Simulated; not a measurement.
# MgTe (Fm-3m): phonons and vibrational spectra, part 2 of 2

Aim: the vibrations of MgTe (Fm-3m), their spectra, and whether the structure is stable.

DFT LDA, scalar-relativistic, plane waves, PAW; PAW set soft_1.

So far. Step 3 (Tight relaxation): The forces vanish by symmetry and the pressure is -0.004 GPa, within the tolerances set. The cell now holds 24.98 Å³/atom. Step 4 (Linear response at the zone centre): Before it was imposed, the acoustic sum rule was missed by 9.5e-5 eV/Å² and the charge sum rule by 0.0010 e. Small misses are needed for a sound result but don't prove that mesh and cutoff are converged. The lowest optical mode is real, 161 cm⁻¹. The relaxed cell has a = 5.846 Å (conventional setting).

## 5. The dispersion (continued)

Second derivatives of the energy by pair, one row for each kind of neighbour of each atom listed. Each entry sums the pair over the periodic images of the supercell that the q mesh stands for, and in a polar crystal it holds the long-range dipole part too. Force constants by pair, by row:

```csv
atom,neighbour,distance (Å),third of the trace (eV/Å²),along the pair's line (eV/Å²)
Mg1,itself,0,3.046,–
Mg1,Te,2.923,-0.4237,-1.118
Mg1,Mg,4.134,0.0379,-0.3081
Mg1,Te,5.063,-0.0088,0.1216
Mg1,Mg,5.846,-0.1677,-0.3974
Mg1,Te,6.537,0.0149,0.1085
Mg1,Mg,7.16,-0.0061,-0.0668
Te2,itself,0,4.207,–
Te2,Mg,2.923,-0.4237,-1.118
Te2,Te,4.134,-0.1347,-0.7181
Te2,Mg,5.063,-0.0088,0.1216
Te2,Te,5.846,0.0098,-0.0363
Te2,Mg,6.537,0.0149,0.1085
Te2,Te,7.16,-0.0027,-0.033
```

Harmonic thermodynamic functions per atom, from the density of states. Interpolated from a 4×4×4 q mesh. Thermodynamic functions, by row:

```
T (K)  F_vib (meV/atom)  S (J/mol-atom/K)  C_V (J/mol-atom/K)
    0             24.78                 0                   0
   50             23.81             5.845               10.19
  100             18.16             15.76               18.19
  200             -6.25             30.21               22.82
  300            -42.78             39.72               23.95
  400            -87.72             46.68               24.37
  500              -139             52.14               24.57
  600            -195.5             56.63               24.69
  700            -256.2             60.44               24.75
  800            -320.6             63.75                24.8
  900            -388.2             66.67               24.83
 1000            -458.7             69.29               24.85
```

Harmonic mean-square displacement, third of the trace. Interpolated from a 4×4×4 q mesh. Mean square displacements, by row:

```csv
T (K),Mg1 U_eq (Å²),Te2 U_eq (Å²)
0,0.00439,0.00175
100,0.0065,0.00399
300,0.01555,0.01116
600,0.03029,0.02217
```

Symmetry leaves 8 wavevectors to solve. The lowest mode among them, the acoustic zeros apart, lies at q = (0, -0.5, -0.5) and is real, 39.7 cm⁻¹.

## 6. Isotope substitution, element Mg, natural mass 24.305 amu

An isotope changes the mass and not the force constants, so no new electronic calculation is needed; the shifts show which modes move this element.

The same force constants with the mass of Mg changed from 24.305 to 25.983 u (phonopy, no LO-TO term). Both lists are sorted by frequency; levels can cross, so a row need not hold one and the same mode. Modes under 3 cm⁻¹ are left out. Isotope shifts, by row:

```csv
q,rank,natural mass (cm⁻¹),changed mass (cm⁻¹)
0 0 0,4,161,156.6
0 0 0,5,161,156.6
0 0 0,6,161,156.6
0 0 0.25,1,53.77,53.64
0 0 0.25,2,53.77,53.64
0 0 0.25,3,92.11,91.9
0 0 0.25,4,164.9,159.9
0 0 0.25,5,164.9,159.9
0 0 0.25,6,270.2,261.9
0 0 -0.5,1,64.32,64.32
0 0 -0.5,2,64.32,64.32
0 0 -0.5,3,123.2,123.2
0 0 -0.5,4,174.7,168.9
0 0 -0.5,5,174.7,168.9
0 0 -0.5,6,285.2,275.8
0 0.25 0.25,1,45.69,45.41
0 0.25 0.25,2,45.69,45.41
0 0.25 0.25,3,104.9,104.8
0 0.25 0.25,4,167.5,163
0 0.25 0.25,5,167.5,163
0 0.25 0.25,6,208.8,202.1
```

A mode of this element alone would shift by -3.28 %. The highest zone-centre frequency without the field goes from 161.0 to 156.6 cm⁻¹ (-2.8 %). The product of the frequency ratios over all optical modes at Γ is 0.920; the product rule, (m/m′)^(3k/2) (M′/M)^(3/2) with k = 1 such atoms and M the mass of the cell, gives 0.920.

## 7. Isotope substitution, element Te, natural mass 127.6 amu

The same for Te, from 127.60 to 129.91 u.

The same force constants with the mass of Te changed from 127.600 to 129.906 u (phonopy, no LO-TO term). Both lists are sorted by frequency; levels can cross, so a row need not hold one and the same mode. Modes under 3 cm⁻¹ are left out. Isotope shifts, by row:

| q | rank | natural mass (cm⁻¹) | changed mass (cm⁻¹) |
| --- | --- | --- | --- |
| 0 0 0 | 4 | 161 | 160.8 |
| 0 0 0 | 5 | 161 | 160.8 |
| 0 0 0 | 6 | 161 | 160.8 |
| 0 0 0.25 | 1 | 53.77 | 53.32 |
| 0 0 0.25 | 2 | 53.77 | 53.32 |
| 0 0 0.25 | 3 | 92.11 | 91.34 |
| 0 0 0.25 | 4 | 164.9 | 164.8 |
| 0 0 0.25 | 5 | 164.9 | 164.8 |
| 0 0 0.25 | 6 | 270.2 | 270 |
| 0 0 -0.5 | 1 | 64.32 | 63.75 |
| 0 0 -0.5 | 2 | 64.32 | 63.75 |
| 0 0 -0.5 | 3 | 123.2 | 122.1 |
| 0 0 -0.5 | 4 | 174.7 | 174.7 |
| 0 0 -0.5 | 5 | 174.7 | 174.7 |
| 0 0 -0.5 | 6 | 285.2 | 285.2 |
| 0 0.25 0.25 | 1 | 45.69 | 45.35 |
| 0 0.25 0.25 | 2 | 45.69 | 45.35 |
| 0 0.25 0.25 | 3 | 104.9 | 104 |
| 0 0.25 0.25 | 4 | 167.5 | 167.3 |
| 0 0.25 0.25 | 5 | 167.5 | 167.3 |
| 0 0.25 0.25 | 6 | 208.8 | 208.8 |

A mode of this element alone would shift by -0.89 %. The highest zone-centre frequency without the field goes from 161.0 to 160.8 cm⁻¹ (-0.1 %). The product of the frequency ratios over all optical modes at Γ is 0.996; the product rule, (m/m′)^(3k/2) (M′/M)^(3/2) with k = 1 such atoms and M the mass of the cell, gives 0.996.

## 8. What came out

```json
{"space group after relaxation (within 0.01 Å)": "Fm-3m", "volume per atom": "25.0 Å³", "gap on the k-mesh": "0.388 eV", "highest optical mode at the zone centre (no LO-TO term)": "161 cm⁻¹", "top of the zone-centre spectrum with the field": "253 cm⁻¹", "lowest optical zone-centre mode": "161 cm⁻¹", "mean high-frequency dielectric constant": "8.95", "mean static dielectric constant": "22.2", "largest Born charge (third of the trace)": "2.67 e", "lowest mode on the q mesh (acoustic modes at Γ apart)": "39.7 cm⁻¹", "highest frequency on the path or at a solved wavevector": "285 cm⁻¹", "zero-point energy per atom": "24.8 meV", "heat capacity at 300 K": "23.9 J/(mol atoms K)", "vibrational entropy at 300 K": "39.7 J/(mol atoms K)", "Debye temperature (second moment)": "273 K", "imaginary modes on the 4×4×4 q mesh": "none"}
```

The structure is a minimum as far as tested: no mode is imaginary at the 8 irreducible wavevectors of the 4×4×4 mesh, and the softest away from the acoustic zeros lies at 40 cm⁻¹. Without the field, the optical modes at Γ form one degenerate level at 161 cm⁻¹. The highest mode in this list at Γ, 161.0 cm⁻¹, is mostly motion of Mg (84 % of the kinetic energy). With the macroscopic field of the longitudinal modes the top of the zone-centre spectrum lies at 253 cm⁻¹, against 161 cm⁻¹ without it. Lattice motion raises the mean dielectric constant from 8.952 to 22.17. The strongest infrared line is at 161 cm⁻¹. On the path and the mesh, the widest gap between branches runs from 123 to 157 cm⁻¹. Spin-orbit coupling is left out, which can matter for the heavy elements here. The PAW files were made for PBE and serve the other functionals too. These are harmonic frequencies at zero temperature: anharmonic shifts, linewidths and thermal expansion are left out.

Measured cost of this study's runs, whether or not they are used above (LDA, MgTe, 2 atoms, cutoff 420 eV), all on 4 threads of Arm Neoverse V2, shared host:

| run | k-mesh | q-mesh | wall time |
| --- | --- | --- | --- |
| SCF | 6×6×6 | – | 0.35 s |
| cell relaxation | 10×10×10 | – | 3 s |
| cell relaxation | 12×12×12 | – | 1.6 s |
| DFPT phonons | 12×12×12 | – | 32 s |
| DFPT phonons | 12×12×12 | 4×4×4 | 3.9 min |

[Logs are printed without paths, hosts, clocks, repeated set-up lines and the standing remarks that a program may print on its own settings, such as how far it seeks lower states.]

[Hosts, paths, dates, database ids (printed as entryN), source tags and the programs' standing remarks are cut or masked in the printed files.]
